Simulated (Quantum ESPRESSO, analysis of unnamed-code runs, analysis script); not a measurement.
**Where Ti_Al puts its levels in AlP (F-43m) (Quantum ESPRESSO)**

Aim: transition levels and formation energies of Ti_Al in AlP (F-43m), from a cell of 54 host atoms with 1 Al taken out and 1 Ti put in.

Method: Quantum ESPRESSO plane-wave DFT, PBEsol, GBRV 1.5 PBEsol potentials, in Quantum ESPRESSO 7.5.

### Step 1. Set-up

The cell holds 54 atoms: 26 Al, 27 P and 1 Ti. Cell: a = 11.598 Å, b = 11.598 Å, c = 11.598 Å, α = 60.0°, β = 60.0°, γ = 60.0°. It derives from AlP (space group F-43m). Nearest the centre at fractional (0.333, 0.667, 0.667): Ti35 at 0.00 Å, P30 at 2.37 Å, P34 at 2.37 Å, P18 at 2.37 Å, P36 at 2.37 Å, Al53 at 3.87 Å, Al47 at 3.87 Å, Al51 at 3.87 Å.

As a file:

```xyz
54
Lattice="0.0000 8.2014 8.2014 8.2014 0.0000 8.2014 8.2014 8.2014 0.0000" Properties=species:S:1:pos:R:3 pbc="T T T"
Al    0.0000    0.0000    0.0000
P     1.3669    1.3669    1.3669
Al    2.7338    2.7338    0.0000
P     4.1007    4.1007    1.3669
Al    5.4676    5.4676    0.0000
P     6.8345    6.8345    1.3669
Al    2.7338    0.0000    2.7338
P     4.1007    1.3669    4.1007
Al    5.4676    2.7338    2.7338
P     6.8345    4.1007    4.1007
Al    8.2014    5.4676    2.7338
P     9.5683    6.8345    4.1007
Al    5.4676    0.0000    5.4676
P     6.8345    1.3669    6.8345
Al    8.2014    2.7338    5.4676
P     9.5683    4.1007    6.8345
Al   10.9352    5.4676    5.4676
P    12.3020    6.8345    6.8345
Al    0.0000    2.7338    2.7338
P     1.3669    4.1007    4.1007
Al    2.7338    5.4676    2.7338
P     4.1007    6.8345    4.1007
Al    5.4676    8.2014    2.7338
P     6.8345    9.5683    4.1007
Al    2.7338    2.7338    5.4676
P     4.1007    4.1007    6.8345
Al    5.4676    5.4676    5.4676
P     6.8345    6.8345    6.8345
Al    8.2014    8.2014    5.4676
P     9.5683    9.5683    6.8345
Al    5.4676    2.7338    8.2014
P     6.8345    4.1007    9.5683
Al    8.2014    5.4676    8.2014
P     9.5683    6.8345    9.5683
Ti   10.9352    8.2014    8.2014
P    12.3020    9.5683    9.5683
Al    0.0000    5.4676    5.4676
P     1.3669    6.8345    6.8345
Al    2.7338    8.2014    5.4676
P     4.1007    9.5683    6.8345
Al    5.4676   10.9352    5.4676
P     6.8345   12.3020    6.8345
Al    2.7338    5.4676    8.2014
P     4.1007    6.8345    9.5683
Al    5.4676    8.2014    8.2014
P     6.8345    9.5683    9.5683
Al    8.2014   10.9352    8.2014
P     9.5683   12.3020    9.5683
Al    5.4676    5.4676   10.9352
P     6.8345    6.8345   12.3020
Al    8.2014    8.2014   10.9352
P     9.5683    9.5683   12.3020
Al   10.9352   10.9352   10.9352
P    12.3020   12.3020   12.3020
```

The host's dielectric constants go in as inputs: 8.58 for the electrons alone, 10.80 with the ions, from a response run on this crystal (DFPT, PBEsol, ph.x of Quantum ESPRESSO) at that run's own cell.

The cell's shortest repeat is 11.6 Å.

### Step 2. Quantum ESPRESSO: the charge states

Each charge needs its own total energy at its own relaxed structure. These runs start from structures relaxed at a lower cutoff in the same cell. A uniform background keeps charged cells neutral.

Method: Quantum ESPRESSO plane-wave DFT, PBEsol, GBRV 1.5 PBEsol potentials. One state in full; the table below says how the others differ.

The input, pw.in:

```
&CONTROL
  calculation = 'relax'
  prefix = 'pwscf'
  outdir = './tmp'
  pseudo_dir = './pseudo'
  tprnfor = .true.
  disk_io = 'low'
  nstep = 70
  forc_conv_thr = 0.00097
  etot_conv_thr = 0.0001
/
&SYSTEM
  ibrav = 0
  nat = 54
  ntyp = 3
  ecutwfc = 40
  ecutrho = 324
  nbnd = 116
  occupations = 'fixed'
  tot_charge = 1
  nosym = .true.
/
&ELECTRONS
  conv_thr = 5d-08
  electron_maxstep = 100
  mixing_beta = 0.5
/
&IONS
  ion_dynamics = 'bfgs'
/
ATOMIC_SPECIES
Al    26.9815 al_pbesol_v1.uspp.F.UPF
P     30.9738 p_pbesol_v1.5.uspp.F.UPF
Ti    47.8670 ti_pbesol_v1.4.uspp.F.UPF
CELL_PARAMETERS angstrom
   0.0000000000    8.2013631476    8.2013631476
   8.2013631476    0.0000000000    8.2013631476
   8.2013631476    8.2013631476    0.0000000000
ATOMIC_POSITIONS crystal
Al    -0.0005872234    0.0004578426    0.0004813612
P      0.0831521328    0.0834623462    0.0834554253
[... 2 atom lines left out ...]
Al    -0.0003238791    0.0040702589    0.6648019899
[... 7 atom lines left out ...]
Al    -0.0004046169    0.6648488169    0.0041001909
[... 4 atom lines left out ...]
P      0.0803890405    0.7516003969    0.7516660613
[... 4 atom lines left out ...]
Al     0.3316664507    0.0034068055    0.6652161157
[... 5 atom lines left out ...]
Al     0.3320616608    0.3323638392    0.6652214741
P      0.4189946649    0.4133830511    0.7519076262
Al     0.3317830900    0.6653508190    0.0032884989
[... 1 atom line left out ...]
Al     0.3322903286    0.6654803118    0.3327503719
P      0.4188766505    0.7516571984    0.4145092342
Ti     0.3318113293    0.6646980642    0.6656587880
P      0.4152490004    0.7496577343    0.7495834374
[... 16 atom lines left out ...]
Al     0.6686214392    0.6655817971    0.6655648584
P      0.7490348649    0.7502986193    0.7503073246
K_POINTS crystal
1
0.25 0.25 0.25 1.0
```

The input, pp_potential.in:

```
&INPUTPP
  prefix = 'pwscf'
  outdir = './tmp'
  filplot = 'potential.dat'
  plot_num = 11
/
&PLOT
  nfile = 1
  filepp(1) = 'potential.dat'
  iflag = 3
  output_format = 6
  fileout = 'potential.cube'
/
```

Started as:

```bash
OMP_NUM_THREADS=1 mpirun -n 4 pw.x -in pw.in > pw.out
OMP_NUM_THREADS=1 mpirun -n 4 pp.x -in pp_potential.in > pp_potential.out
```

What it wrote:

```text
[shortened: banners, details of potentials and solvers, and blank lines are left out]
     bravais-lattice index     =            0
     lattice parameter (alat)  =      21.9179  a.u.
     unit-cell volume          =    7445.3432 (a.u.)^3
     number of atoms/cell      =           54
     number of atomic types    =            3
     number of electrons       =       224.00
     number of Kohn-Sham states=          116
     kinetic-energy cutoff     =      40.0000  Ry
     charge density cutoff     =     324.0000  Ry
     scf convergence threshold =      5.0E-08
     mixing beta               =       0.5000
     number of iterations used =            8  plain     mixing
     energy convergence thresh.=      1.0E-04
     force convergence thresh. =      9.7E-04
     Exchange-correlation= SLA  PW   PSX  PSC
                           (   1   4  10   8   0   0   0)
     nstep                     =           70
     crystal axes: (cart. coord. in units of alat)
               a(1) = (   0.000000   0.707107   0.707107 )
               a(2) = (   0.707107   0.000000   0.707107 )
               a(3) = (   0.707107   0.707107   0.000000 )
     PseudoPot. # 1 for Al read from file:
     al_pbesol_v1.uspp.F.UPF
     Pseudo is Ultrasoft + core correction, Zval =  3.0
[...]
PseudoPot. # 2 for P  read from file:
     p_pbesol_v1.5.uspp.F.UPF
     Pseudo is Ultrasoft + core correction, Zval =  5.0
[...]
PseudoPot. # 3 for Ti read from file:
     ti_pbesol_v1.4.uspp.F.UPF
     Pseudo is Ultrasoft + core correction, Zval = 12.0
[...]
atomic species   valence    mass     pseudopotential
     Al                3.00    26.98150     Al( 1.00)
     P                 5.00    30.97380     P ( 1.00)
     Ti               12.00    47.86700     Ti( 1.00)
     No symmetry found
     site n.     atom                  positions (alat units)
         1        Al     tau(   1) = (   0.0006641  -0.0000749  -0.0000915  )
[...]
number of k points=     1
                       cart. coord. in units 2pi/alat
        k(    1) = (   0.1767767   0.1767767   0.1767767), wk =   2.0000000
     Dense  grid:   733645 G-vectors     FFT dimensions: ( 125, 125, 125)
     Smooth grid:   254491 G-vectors     FFT dimensions: (  90,  90,  90)
     starting charge     223.9346, renormalised to     224.0000
     Self-consistent Calculation
     iteration #  1     ecut=    40.00 Ry     beta= 0.50
     total energy              =    -678.10754424 Ry
     estimated scf accuracy    <      53.25469223 Ry
     iteration #  2     ecut=    40.00 Ry     beta= 0.50
[...]
total energy              =    -712.66578123 Ry
     estimated scf accuracy    <          5.6E-10 Ry
     iteration # 10     ecut=    40.00 Ry     beta= 0.50
[...]
k = 0.1768 0.1768 0.1768 ( 31782 PWs)   bands (ev):
   -51.6429 -28.0980 -27.9839 -27.9834  -6.3503  -5.7716  -5.4407  -5.4405
[...]
highest occupied, lowest unoccupied level (ev):     4.9315    6.1176
!    total energy              =    -712.66578123 Ry
     estimated scf accuracy    <          6.2E-11 Ry
[...]
convergence has been achieved in  10 iterations
     Forces acting on atoms (cartesian axes, Ry/au):
     atom    1 type  1   force =     0.00006324    0.00009106    0.00004982
[...]
Total force =     0.002881     Total SCF correction =     0.000016
[...]
bfgs converged in  10 scf cycles and   9 bfgs steps
[...]
End of BFGS Geometry Optimization
     Final energy             =    -712.6657812259 Ry
[...]
ATOMIC_POSITIONS (crystal)
Al              -0.0006628651        0.0005521744        0.0005140435
[...]
JOB DONE.
```

It took 18 min on 4 MPI ranks of Arm Neoverse V1, shared host; peak memory 3.7 GiB.

The runs, on 4 MPI ranks of Arm Neoverse V1, shared host:

| charge | moment held (μB) | k-points | occupations | outcome | force calls | largest force component (eV/Å) | time |
| --- | --- | --- | --- | --- | --- | --- | --- |
| +1 | no spin | one point at (¼, ¼, ¼) | fixed | converged | 10 | 0.015 | 18 min |
| +1 | no spin | 2×2×2 shifted by half a step | fixed | converged | 1 | 0.14 | 9.3 min |
| 0 | 1 | one point at (¼, ¼, ¼) | fixed | converged | 3 | 0.022 | 12 min |
| 0 | 1 | 2×2×2 shifted by half a step | fixed | converged | 1 | 0.19 | 20 min |

### Step 3. Corrections and levels

A charged cell interacts with its periodic copies and the background. The energy of a point charge, screened by the host's static dielectric constant, removes the leading part. The potential at far atoms (Gaussian weight of 0.7 Å), less the host's and less the model's, gives a shift, which enters times the charge.

The host is the defect-free supercell at the same k-points; band edges come from the unit cell, dense mesh. Chemical potentials: Al (fcc), P (black phosphorus) and Ti (hcp), in the same program.

Quantum ESPRESSO, by state, in eV:

| charge | moment (μB) | energy over the host, electrons at the valence top | point-charge term | shift at far sites | its spread | correction |
| --- | --- | --- | --- | --- | --- | --- |
| +1 | 0 | -1530.51 | 0.186 | 0.067 | 0.018 | 0.253 |
| 0 | 1 | -1529.31 | 0.000 | 0.091 | 0.008 | 0.000 |

Potentials at atomic sites for charge +1, some of the atoms:

| atom | distance from the model charge, at the starting site (Å) | potential less the host's (eV) | point-charge model (eV) |
| --- | --- | --- | --- |
| P36 | 2.310 | -0.080 | -0.218 |
| P18 | 2.404 | -0.088 | -0.197 |
| Al31 | 3.873 | 0.053 | -0.011 |
| Al17 | 3.895 | 0.051 | -0.009 |
| Al13 | 3.896 | 0.058 | -0.009 |
| Al25 | 3.897 | 0.058 | -0.009 |
| P12 | 4.527 | 0.105 | 0.027 |
| P46 | 4.538 | 0.101 | 0.028 |
| P52 | 4.544 | 0.101 | 0.028 |
| P22 | 4.544 | 0.100 | 0.028 |
| Al39 | 5.477 | 0.154 | 0.063 |
| Al45 | 5.477 | 0.154 | 0.063 |
| P32 | 5.950 | 0.085 | 0.052 |
| P42 | 5.958 | 0.106 | 0.052 |
| Al11 | 6.690 | 0.143 | 0.063 |
| Al19 | 6.695 | 0.140 | 0.063 |
| P40 | 7.101 | 0.150 | 0.077 |
| P10 | 7.102 | 0.144 | 0.065 |

Levels between the charges obtained, the lowest state of each, in eV from the valence top:

| level | corrected | uncorrected |
| --- | --- | --- |
| (+1/0) | 0.941 | 1.194 |

Limit set by the element alone; other compounds of these elements are not counted. Chemical potentials from the elements' reference states: Al 0.00 eV, P -1.14 eV, Ti 0.00 eV. Formation energies (Al-rich), with the Fermi level at the valence top and at the conduction bottom (gap 1.45 eV):

| charge | at valence top (eV) | at conduction bottom (eV) | correction included (eV) |
| --- | --- | --- | --- |
| +1 | 0.12 | 1.57 | 0.25 |
| 0 | 1.06 | 1.06 | 0.00 |

(Fermi level (eV), lowest formation energy (eV)): (0.00, 0.12), (0.13, 0.25), (0.26, 0.38), (0.40, 0.51), (0.53, 0.65), (0.66, 0.78), (0.79, 0.91), (0.92, 1.04), (1.05, 1.06), (1.19, 1.06), (1.32, 1.06), (1.45, 1.06)

Limit set by the element alone; other compounds of these elements are not counted. Chemical potentials from the elements' reference states: P 0.00 eV, Al -1.14 eV, Ti 0.00 eV. Formation energy by charge state (P-rich; gap 1.45 eV):

| charge | at valence top (eV) | at conduction bottom (eV) | correction included (eV) |
| --- | --- | --- | --- |
| +1 | -1.02 | 0.43 | 0.25 |
| 0 | -0.08 | -0.08 | 0.00 |

(Fermi level (eV), lowest formation energy (eV)): (0.00, -1.02), (0.13, -0.89), (0.26, -0.76), (0.40, -0.63), (0.53, -0.50), (0.66, -0.37), (0.79, -0.23), (0.92, -0.10), (1.05, -0.08), (1.19, -0.08), (1.32, -0.08), (1.45, -0.08)

### Step 4. Outcome

* gap of the host: 1.45 eV
* level (plus 1/0): 0.94 eV above the valence top
* formation energy at charge plus 1, Fermi level at the valence top, the exchanged atoms from their elements: 0.12 eV
* formation energy at charge 0, Fermi level at the valence top, the exchanged atoms from their elements: 1.06 eV

With Quantum ESPRESSO, Ti_Al has (+1/0) at 0.94 eV above the valence top, in a gap of 1.45 eV (charges 0 to +1 were run). The largest correction, 0.253 eV at charge +1, is 0.186 eV from the point charge and 0.067 eV from the shift. At charge 0, the lowest that was run, an empty one-electron level stands about 1.3 eV above the valence top, so further levels may lie in the gap at charges that weren't run. At the relaxations' single k-point the defect-free supercell missed the unit cell's energy by 0.09 eV an atom, so the energies were taken again on a 2×2×2 mesh, where forces reach 0.19 eV/Å: the structures are not quite minima there. Under P-rich conditions the lowest formation energy of the charges run is negative for Fermi levels from 0.00 to 1.45 eV. The foreign element is taken from its own standard phase; compounds that it forms with the host's elements would lower its chemical potential, for oxides and fluorides by several eV, and raise these energies as much. Keep in mind: PBEsol makes the gap too small and tends to spread out bound carriers; force components of up to 0.19 eV/Å remain in a run at the final settings.

[Logs are printed without paths, hosts, clocks, repeated set-up lines and the standing remarks that a program may print on its own settings, such as how far it seeks lower states.]

[Hosts, paths, dates, database ids (printed as entryN), source tags and the programs' standing remarks are cut or masked in the printed files.]

[Where a table of states has a column of steps, it counts the stored structures, which are thinned; the runs took as many ionic steps or more.]

[For some hosts the program warned that the k-mesh of the response run may be too coarse for force constants and the static dielectric constant; such warnings are not shown here.]
